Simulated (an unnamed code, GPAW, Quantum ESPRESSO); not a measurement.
# The (100) face of CsCl-type TiAl (slab Ti2Al3): surface electronic structure, part 2 of 8

How far below the vacuum do the levels of the (100) face of CsCl-type TiAl (slab Ti2Al3) lie, and where along the normal do they sit?

unnamed code, Quantum ESPRESSO 7.5 and GPAW 26.7.0; DFT, LDA, plane-wave PAW, default files, scalar-relativistic (the session's first sound run).

So far, work function, upper face (eV): step 3 (relaxing the atoms) 3.52.

### 4. Layer-resolved bands, DOS and potential

The main run: bands along the zone's path, each state's share in the top and middle regions, the DOS and the planar potential.

The input, input.yaml:

```yaml
crystal:
  lattice:
    - [3.179064, 0.0, 0.0]
    - [0.0, 3.179064, 0.0]
    - [0.0, 0.0, 20.358128]
  atoms:
    - { symbol: Al, position: [0.5, 0.5, 0.6438617199] }
    - { symbol: Ti, position: [1.0, 1.0, 0.5747745698] }
    - { symbol: Al, position: [0.5, 0.5, 0.5] }
    - { symbol: Ti, position: [1.0, 1.0, 0.4252254302] }
    - { symbol: Al, position: [0.5, 0.5, 0.3561382801] }
kpoints:
  mp_grid: { grid: [12, 12, 1] }
scf:
  occupations: { method: fermi_dirac, width: 0.05 }
  n_extra_bands: 8
hamiltonian:
  xc: lda
  pseudopotentials: { kind: paw }
output:
  forces: true
  write_potential: true
  volumetric_format: []
  efg: { contact_densities: true }
  dos:
    projected: true
    de: 0.05
    e_range: [-30, 12]
    method: { smearing: { sigma: 0.15, scheme: gaussian } }
  eigenstates:
    kpoints:
      - [0.5, 0.5, 0.0]
      - [0.475, 0.475, 0.0]
      - [0.45, 0.45, 0.0]
      - [0.425, 0.425, 0.0]
      - [0.4, 0.4, 0.0]
      - [0.375, 0.375, 0.0]
      # [... 40 more points ...]
      - [0.5, 0.42857143, 0.0]
      - [0.5, 0.46428571, 0.0]
    e_range: [-8.0, 4.0]
    unfold:
      supercell_matrix: [[1, 0, 0], [0, 1, 0], [0, 0, 1]]
      layers:
        axis: 3
        edges: [0.159656, 0.443919, 0.444019, 0.555981, 0.556081, 0.840343]
```

Launch:

```
dft run input.yaml --threads 8 --pin off --max-ram 14336MiB --backend cpu --events-out ev --progress --plain --runs-dir out
```

Numbers of over 12 decimals in the logs are rounded to 6 here.

What it wrote:

```text
[...]
Crystal: 5 atoms, lattice volume = 205.748 Å³
Basis set: ecut = 420 eV, 4037 PW (Γ)
Bands: 25, of which v1, the nominal top of the filled ones, is band 17 counted from 1 (16 counted from 0)
Symmetry: 16 space group operations
[...]
k-points: 28 of 144
[...]
SCF iter   1: F=—  HF=-6439.051736 eV  |F-HF|=—  |Δ(HF+E_count)|=         —  Δρ=6.22e-3  dr2=3.40e-1  ethr=1.77e-3  ⟨swp⟩=8.7  Hψ=3868  notcnv=0
[...]
SCF iter   8: F=-6439.018586 eV  HF=-6439.018586 eV  |F-HF|=5.23e-8  |Δ(HF+E_count)|=   2.71e-7  Δρ=1.77e-6  dr2=5.14e-9  ethr=3.03e-10  ⟨swp⟩=10.3  Hψ=4325  notcnv=0
SCF 1 converged in 8 iterations: F = -6439.018586 eV  dr2 = 5.14e-9
[...]
SCF converged after 8 iterations
Free energy (F): -6439.018586 eV
[...]
Internal energy: -6438.968401 eV  (E = F + TS)
E sigma→0 (E₀):  -6438.993493 eV
Entropy (-TS):   -0.050185 eV (-10.037 meV/atom)
Fermi energy:    1.975660 eV
[...]
--- Forces (eV/Å), atoms counted from 1 ---
  atom   1  Al     0.00000000     0.00000000     0.00202766
  atom   2  Ti     0.00000000     0.00000000     0.00326489
  atom   3  Al    -0.00000000    -0.00000000     0.00000000
  atom   4  Ti     0.00000000     0.00000000    -0.00326489
  atom   5  Al     0.00000000     0.00000000    -0.00202766
  max |Σ_I F_I| component: 4.34e-19 eV/Å
[...]
atom   1  Al V_zz =    +3.438644   η = 0.0000   by run symmetry: allowed
            electrostatic potential = -1222.826181 V   contact ρ = 9988.583437 e/Å³
  atom   2  Ti V_zz =    +2.077157   η = 0.0000   by run symmetry: allowed
            electrostatic potential = -2520.004050 V   contact ρ = 56418.787948 e/Å³
  atom   3  Al V_zz =    +0.223434   η = 0.0000   by run symmetry: allowed
            electrostatic potential = -1223.728801 V   contact ρ = 9985.617964 e/Å³
  atom   4  Ti V_zz =    +2.077157   η = 0.0000   by run symmetry: allowed
            electrostatic potential = -2520.004050 V   contact ρ = 56418.787948 e/Å³
  atom   5  Al V_zz =    +3.438644   η = 0.0000   by run symmetry: allowed
            electrostatic potential = -1222.826181 V   contact ρ = 9988.583437 e/Å³
--- Band table (eV; the first three rows and the last of 28) ---
  k-point 0: bands = [... 13 lower, 0.6280, 1.1452, 2.3570, 2.3570, 3.0484, 3.2779, 3.2779, 3.3450, ... 4 higher]
  k-point 1: bands = [... 13 lower, 0.5974, 1.1446, 2.1562, 2.3862, 3.0435, 3.1717, 3.2872, 3.4770, ... 4 higher]
  k-point 2: bands = [... 13 lower, 0.4369, 1.0691, 1.7699, 2.4657, 2.6908, 3.1466, 3.2443, 3.3561, ... 4 higher]
  k-point 27: bands = [... 13 lower, 0.2492, 0.4809, 0.4809, 1.2896, 2.3639, 3.1923, 3.3060, 3.7979, ... 4 higher]
```

It took 5.9 s on 8 threads of Arm Neoverse N1, shared host; peak memory 0.72 GiB.

This step gave:

```yaml
free_energy: -6439.0186 eV
energy_at_zero_smearing: -6438.9935 eV
smearing_term_ts: 0.05019 eV
fermi_energy: 1.976 eV
share_of_occupied_states_in_no_projected_shell: 0.0148 of the occupied states in the window
dos_at_the_fermi_level: 5.729 states/eV/cell
work_function_upper_face: 3.528 eV
work_function_lower_face: 3.528 eV
```

A(k,E), total over k along the path and E. Zero: Fermi level.

Ten even steps from '_' (0.04 eV⁻¹) to '@' (4.67 eV⁻¹), each cell a mean:
```
----==--------..______......__....::::::::::........::------
--::::--------====::::--==--::::::::..............::--------
**##**==--::..::==**@@@@%%@@@@%%####**==----====**%%##**##**
++**%%%%**------++@@@@@@@@@@@@%%##**********##@@@@%%%%%%**++
::----==**####%%%%++--======++**##%%##********==------::--::
::..::--++++++**====++++======----==******++==--==--::....::
..::::....--==------::......::--::::::==****##**--::::::::..
--::......::==++==--------------------------::::--::....::--
++==--==++++====----------------====------------::--------++
%%%%++==--==++++====----::----==----------------======##@@%%
::--++**##**==::................::--==..____....::==++++--::
++======::....::::..__________..::--::::..____..::::::--==++
::::--::________..::::......::::....::..::::::::....====::::
......::..__________..::::::..______..::........::==--......
::::::..::::__________________________::::::::==++::::::::::
......::....::..____________________..--++++++==--::::......
::::::..::....::..______________..::::::----::::......::::::
____..::..::..__..::::......::::..__..::......::::::::..____
______..::..::..______........____..::..::::::....__________
__________::..::..______________..::..::____________________
__________....__..::__________....__::______________________
____________....__..::::::::::..__....______________________
```
Columns: k along the path (Å⁻¹) from 0 to 3.37; rows upwards: E (eV) from -7.7 to 2.76.

A(k,E), top over k along the path and E. Zero: Fermi level.

Ten even steps from '0' (0.01 eV⁻¹) to '9' (1.94 eV⁻¹), each cell a mean:
```
334333310000110012222211112333
322333344223432222111111123223
566432224699899987643344687665
568863235999999876666679978865
233456678533434577666654233232
211245554343333224566543432112
111113333311112221236676321211
211112454333333323322222211112
544555433333333344333232223235
996433433332223433332223344799
235454321111111112310001246532
222211122100000022121001321122
112100001221111210112232112211
000110000012221000011111132100
222111000000000000012123322222
111211100000000000124444322111
221121121000000012123321111122
001112101221111210121111111000
000010210001110001201110000000
000001021000000012010000000000
000000102210001220100000000000
000000010122222101000000000000
```
Columns: k along the path (Å⁻¹) from 0 to 3.37; rows upwards: E (eV) from -7.7 to 2.76.

A(k,E), middle over k along the path and E. Zero: Fermi level.

Ten even steps from '_' (0.01 eV⁻¹) to '@' (1.52 eV⁻¹), each cell a mean:
```
....::::::....__________________............________..::....
--::..::............__........____..______________..::::::--
++**==::....__....::------------------::::::::::--======++++
::--++++==::::::--==++==========--::--------==++**++++++--::
..::::--==++**++++------======++++++==----------::::--::::..
....::--====----====++++==++==--::--==------::::----::......
::----......::::----........::--::....--====++==--::::----::
==::______....::::..............::----::::::::::::......::--
::..........::----::::::::::::::::::::--------::::::::::::::
----::..::==##**==--::::::::--==--..::--::::------::::------
::::==**%%%%==::..__............::--::________....::::::::::
@@%%##**--........______________..--::____________....++%%@@
==++++::..________....______........--____________..**##++==
......::..____________......________..::________::**==......
......__....__________________________::::..::==**::........
........__..::______________________..::++++++==::..........
::::::..____..::..______________..::......::........::::::::
____::--..______..::::......::::..______..::::------::..____
______..--____________......__________..====--::..__________
________..--__________________________--..__________________
__________..::______________________--..____________________
____________::::__________________::::______________________
```
Columns: k along the path (Å⁻¹) from 0 to 3.37; rows upwards: E (eV) from -7.7 to 2.76.

Peaks of A(k,E) at the labelled points: for each region the eleven nearest the zero at most, each over 6 % of that point's highest, and the highest may be left out; weight and spread sum the levels within three half widths or 0.3 eV, so near peaks share levels. Peaks of the spectral function, the first 40 of 79 rows:

| point | weight on | E (eV) | A (1/eV) | weight near the peak | rms spread of levels (eV) |
| --- | --- | --- | --- | --- | --- |
| M | total | -5.12 | 1.715 | 1 | 0 |
| M | total | -4.18 | 1.784 | 1 | 0 |
| M | total | -2.82 | 3.439 | 2 | 0 |
| M | total | -1.6 | 4.99 | 4 | 0.116 |
| M | total | -0.7 | 2.044 | 1 | 0 |
| M | total | 0.4 | 1.968 | 1 | 0 |
| M | total | 1.28 | 3.52 | 4 | 0.277 |
| M | total | 1.82 | 3.77 | 3 | 0.232 |
| M | top | -5.1 | 0.565 | 0.326 | 0 |
| M | top | -4.18 | 0.722 | 0.418 | 0 |
| M | top | -2.8 | 0.609 | 0.313 | 0 |
| M | top | -1.66 | 2.224 | 1.806 | 0.116 |
| M | top | -0.7 | 0.567 | 0.238 | 0 |
| M | top | 0.4 | 0.759 | 0.386 | 0 |
| M | top | 1.28 | 1.509 | 1.486 | 0.273 |
| M | top | 1.82 | 1.192 | 1.021 | 0.243 |
| M | middle | -5.12 | 0.584 | 0.346 | 0 |
| M | middle | -4.18 | 0.34 | 0.164 | 0 |
| M | middle | -2.82 | 2.219 | 1.372 | 0 |
| M | middle | -1.52 | 0.625 | 0.385 | 0.105 |
| M | middle | -0.68 | 0.912 | 0.525 | 0 |
| M | middle | 0.38 | 0.45 | 0.228 | 0 |
| M | middle | 1.82 | 1.381 | 0.955 | 0.171 |
| Γ | total | -7.64 | 1.627 | 1 | 0 |
| Γ | total | -5.82 | 1.645 | 1 | 0 |
| Γ | total | -3.58 | 1.679 | 1 | 0 |
| Γ | total | -1.96 | 1.874 | 1 | 0 |
| Γ | total | -1.34 | 2.06 | 2 | 0.259 |
| Γ | total | -0.84 | 2.027 | 2 | 0.259 |
| Γ | total | 0.38 | 3.664 | 2 | 0 |
| Γ | total | 1.32 | 5.9 | 6 | 0.294 |
| Γ | total | 1.82 | 3.722 | 5 | 0.262 |
| Γ | top | -7.64 | 0.746 | 0.461 | 0 |
| Γ | top | -5.82 | 0.576 | 0.348 | 0 |
| Γ | top | -3.58 | 0.666 | 0.398 | 0 |
| Γ | top | -1.96 | 0.687 | 0.362 | 0 |
| Γ | top | -1.34 | 0.808 | 0.829 | 0.258 |
| Γ | top | -0.84 | 0.86 | 0.829 | 0.258 |
| Γ | top | 0.38 | 1.166 | 0.607 | 0 |
| Γ | top | 1.32 | 2.425 | 2.56 | 0.299 |

The DOS has structure finer than the step of the table below, so its rows give means over 0.5 eV, whole bins alone (the curve runs from -10.8 to 2.52 eV). Peaks (eV: height): total -5.28: 2.21, -1.48: 5.85, 0.03: 5.92, 1.23: 8.29; Ti 3d -1.48: 2.79, -0.88: 2.36, 0.03: 4.67, 0.72: 5.20; Al 3p -1.57: 2.80, 1.32: 2.28; Al 3s -7.17: 0.512, -6.47: 0.589, -5.28: 1.11, 1.32: 0.704; Ti 4s -8.47: 0.294, -7.97: 0.275, -7.17: 0.419, -6.58: 0.260.

* holds the states left over by the projection beside any projected weight of its own. Table of DOS by E, zero at the Fermi level; means over each step; values in states/eV/cell:

```csv
E (eV),total,Ti 3d,Al 3p,Al 3s,Ti 4s,Ti 4p*
-10.0,0,0,0,0,0,0
-9.5,4.3e-4,0,2.0e-5,1.4e-4,2.7e-4,1.5e-6
-9.0,0.175,5.0e-4,0.0118,0.0563,0.105,8.6e-4
-8.5,0.408,0.00193,0.0481,0.134,0.221,0.00349
-8.0,0.462,0.00493,0.0834,0.162,0.205,0.00637
-7.5,0.724,0.0146,0.154,0.280,0.264,0.0101
-7.0,0.923,0.0303,0.236,0.363,0.278,0.0157
-6.5,1.09,0.0605,0.298,0.485,0.228,0.0237
-6.0,1.40,0.127,0.368,0.709,0.157,0.0338
-5.5,1.86,0.284,0.457,1.00,0.0769,0.0408
-5.0,1.84,0.380,0.484,0.883,0.0553,0.0339
-4.5,1.93,0.592,0.499,0.739,0.0757,0.0234
-4.0,1.28,0.396,0.406,0.376,0.0868,0.0162
-3.5,1.20,0.355,0.529,0.199,0.0997,0.0180
-3.0,2.07,0.641,1.00,0.224,0.159,0.0426
-2.5,2.11,0.709,1.08,0.131,0.144,0.0442
-2.0,4.43,1.86,2.19,0.159,0.116,0.108
-1.5,5.20,2.44,2.44,0.124,0.0418,0.154
-1.0,2.98,1.89,0.937,0.0449,0.0126,0.0975
-0.5,1.92,1.45,0.359,0.0136,0.0366,0.0531
0.0,4.64,3.65,0.626,0.0788,0.140,0.145
0.5,5.55,4.30,0.833,0.170,0.0961,0.147
1.0,7.18,4.86,1.53,0.404,0.116,0.273
1.5,7.22,4.05,2.16,0.576,0.0661,0.363
2.0,2.68,1.20,1.03,0.213,0.0283,0.209
```

This run's widths, added to any smearing of the DOS itself: Gaussian 0.1 eV, Lorentzian 0.05 eV plus 0.03 an eV of depth. Table of intensity by binding energy, zero at the Fermi level; values in % of the maximum within 13 eV:

| binding energy (eV) | 21.2 eV | 150 eV | 1486.7 eV | 5414.7 eV | 8047.8 eV |
| --- | --- | --- | --- | --- | --- |
| -1.0 | 0.656 | 0.698 | 0.795 | 0.485 | 0.469 |
| -0.5 | 1.48 | 1.54 | 1.47 | 0.754 | 0.713 |
| 0.0 | 62.1 | 62.1 | 45.1 | 16.3 | 14.7 |
| 0.5 | 42.8 | 43.2 | 30.0 | 8.72 | 7.33 |
| 1.0 | 62.2 | 64.5 | 47.6 | 13.3 | 10.5 |
| 1.5 | 85.0 | 92.9 | 81.4 | 28.9 | 24.4 |
| 2.0 | 62.2 | 69.4 | 72.1 | 35.4 | 32.8 |
| 2.5 | 24.3 | 28.3 | 41.4 | 29.8 | 29.7 |
| 3.0 | 23.0 | 27.0 | 49.4 | 39.9 | 40.0 |
| 3.5 | 13.9 | 16.6 | 36.9 | 32.1 | 32.2 |
| 4.0 | 14.9 | 17.9 | 50.6 | 47.0 | 47.1 |
| 4.5 | 21.1 | 25.7 | 81.4 | 76.2 | 75.8 |
| 5.0 | 15.3 | 20.6 | 88.3 | 86.2 | 85.9 |
| 5.5 | 12.4 | 17.8 | 94.8 | 95.8 | 95.9 |
| 6.0 | 7.31 | 11.6 | 75.4 | 80.4 | 81.6 |
| 6.5 | 4.49 | 7.77 | 59.4 | 67.0 | 69.1 |
| 7.0 | 2.96 | 5.53 | 48.2 | 56.9 | 59.5 |
| 7.5 | 2.06 | 4.05 | 39.8 | 48.7 | 51.3 |
| 8.0 | 1.30 | 2.58 | 28.3 | 35.9 | 38.1 |
| 8.5 | 0.976 | 1.95 | 23.7 | 31.0 | 33.3 |
| 9.0 | 0.508 | 0.964 | 11.6 | 15.4 | 16.5 |
| 9.5 | 0.188 | 0.306 | 2.63 | 3.28 | 3.48 |
| 10.0 | 0.128 | 0.194 | 1.36 | 1.62 | 1.71 |
| 10.5 | 0.100 | 0.146 | 0.903 | 1.05 | 1.10 |

Maxima picked by a test of local sharpness, so broad peaks and shoulders can be missing; peaks within 0.45 eV of a curve's cut are left out. Valence peaks, by row:

| photon energy (eV) | binding energy (eV) | height (% of the maximum within 13 eV) | main shell | its share (%) |
| --- | --- | --- | --- | --- |
| 21.2 | 4.4 | 21.44 | Ti 3d | 87.86 |
| 21.2 | 2.8 | 26.92 | Ti 3d | 92.75 |
| 21.2 | 1.5 | 85.89 | Ti 3d | 96.73 |
| 21.2 | 0.85 | 71.78 | Ti 3d | 98.81 |
| 21.2 | 0.1 | 100 | Ti 3d | 99.08 |
| 150 | 5.25 | 20.88 | Ti 3d | 54.75 |
| 150 | 4.45 | 25.78 | Ti 3d | 70.57 |
| 150 | 2.8 | 31.42 | Ti 3d | 77.58 |
| 150 | 1.5 | 93.86 | Ti 3d | 86.41 |
| 150 | 0.85 | 73.02 | Ti 3d | 94.82 |
| 150 | 0.1 | 100 | Ti 3d | 96.73 |
| 1487 | 8.45 | 24.14 | Al 3s | 50.06 |
| 1487 | 7.15 | 52.99 | Al 3s | 63.36 |
| 1487 | 6.45 | 60.56 | Al 3s | 72.95 |
| 1487 | 5.35 | 100 | Al 3s | 84.55 |
| 1487 | 4.9 | 88.65 | Al 3s | 82.93 |
| 1487 | 2.85 | 53.46 | Al 3s | 38.13 |
| 1487 | 1.55 | 82.71 | Ti 3d | 53.69 |
| 1487 | 0.85 | 49.95 | Ti 3d | 77.4 |
| 1487 | 0.1 | 71.77 | Ti 3d | 75.25 |
| 5415 | 8.45 | 31.55 | Ti 4s | 58.39 |
| 5415 | 7.2 | 63.57 | Al 3s | 55.94 |
| 5415 | 6.45 | 67.95 | Al 3s | 69.35 |
| 5415 | 5.35 | 100 | Al 3s | 89.83 |
| 5415 | 2.85 | 42.08 | Al 3s | 51.43 |
| 5415 | 2.1 | 37.79 | Al 3s | 43.85 |
| 5415 | 0.1 | 25.35 | Ti 4s | 42.72 |
| 8048 | 8.45 | 33.78 | Ti 4s | 61.35 |
| 8048 | 7.2 | 66.67 | Al 3s | 53.24 |
| 8048 | 6.45 | 69.99 | Al 3s | 67.21 |
| 8048 | 5.35 | 100 | Al 3s | 89.63 |
| 8048 | 2.85 | 42.23 | Al 3s | 51.13 |
| 8048 | 2.15 | 35.96 | Al 3s | 45.3 |
| 8048 | 0.1 | 22.8 | Ti 4s | 53.44 |

From the Fermi level. The planar mean, electrostatic potential by z:

z (Å), planar mean, electrostatic potential (eV) and a bar from the least value:
```
      0.0       3.53 ##############################
      0.5       3.53 ##############################
      1.0       3.53 ##############################
      1.5       3.53 ##############################
      2.0       3.53 ##############################
      2.5       3.53 ##############################
      3.0       3.53 ##############################
      3.5       3.52 ##############################
      4.0       3.52 ##############################
      4.5       3.49 ##############################
      5.0       3.39 ##############################
      5.5       3.06 #############################
      6.0       1.97 ##########################
      6.5      -1.34 ##################
      7.0      -4.09 ############
      7.5      -5.15 #########
      8.0      -7.26 ####
      8.5      -9.02 
      9.0      -8.17 ##
      9.5      -5.59 ########
     10.0      -4.51 ###########
     10.5      -4.78 ##########
     11.0      -6.17 #######
     11.5      -8.76 #
     12.0      -8.65 #
     12.5      -6.64 ######
     13.0      -4.73 ##########
     13.5      -3.74 #############
     14.0      -0.05 #####################
     14.5       2.41 ###########################
     15.0       3.20 #############################
     15.5       3.43 ##############################
     16.0       3.50 ##############################
     16.5       3.52 ##############################
     17.0       3.53 ##############################
     17.5       3.53 ##############################
     18.0       3.53 ##############################
     18.5       3.53 ##############################
     19.0       3.53 ##############################
     19.5       3.53 ##############################
     20.0       3.53 ##############################
```

[end of part 2 of 8]

[Logs are printed without paths, hosts, clocks, repeated set-up lines and the standing remarks that a program may print on its own settings, such as how far it seeks lower states.]

[Hosts, paths, dates, database ids (printed as entryN), source tags and the programs' standing remarks are cut or masked in the printed files.]

[Maps of the electrostatic potential energy from the unnamed code leave out the sawtooth potential of an applied field or a dipole correction, so their vacuum need not be flat; work functions include it.]
